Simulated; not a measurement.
# Calculated records

```cif
data_y3al2
_symmetry_space_group_name_H-M 'P4_2/mnm'
_symmetry_Int_Tables_number 136
_cell_length_a 8.1660
_cell_length_b 8.1660
_cell_length_c 7.5336
_cell_angle_alpha 90.000
_cell_angle_beta 90.000
_cell_angle_gamma 90.000
_cell_volume 502.37
loop_
_atom_site_label
_atom_site_type_symbol
_atom_site_symmetry_multiplicity
_atom_site_Wyckoff_symbol
_atom_site_fract_x
_atom_site_fract_y
_atom_site_fract_z
_atom_site_occupancy
Y1 Y 4 d 0.50000 0.00000 0.25000 1
Y2 Y 4 f 0.84889 0.84889 0.00000 1
Y3 Y 4 g 0.70076 0.29924 0.00000 1
Al1 Al 8 j 0.61935 0.61935 0.19658 1
_calc_subject 'Y3Al2 (P4_2/mnm) as a reference phase'
_calc_method 'plane-wave PAW DFT, PBEsol; relaxation of a reference phase for chemical potentials; PAW set soft_1'
_calc_program 'unnamed code'
_calc_settings 'cutoff 420 eV, 5×5×5 k-mesh, smearing width 0.05 eV, PAW set soft 1'
_calc_cost '1 run, 55 s in all on 4 threads of Arm Neoverse V2, shared host (the runs of this entry)'
_calc_formation_energy_from_y_hcp_and_al_fcc '-0.355 eV/atom'
_calc_volume_per_atom_start_and_end '26.04 and 25.12 Å³'
_calc_cell_vectors_at_the_end_lengths '8.166, 8.166, 7.534 Å'
```

[Logs are printed without paths, hosts, clocks, repeated set-up lines and the standing remarks that a program may print on its own settings, such as how far it seeks lower states.]

[Hosts, paths, dates, database ids (printed as entryN), source tags and the programs' standing remarks are cut or masked in the printed files.]
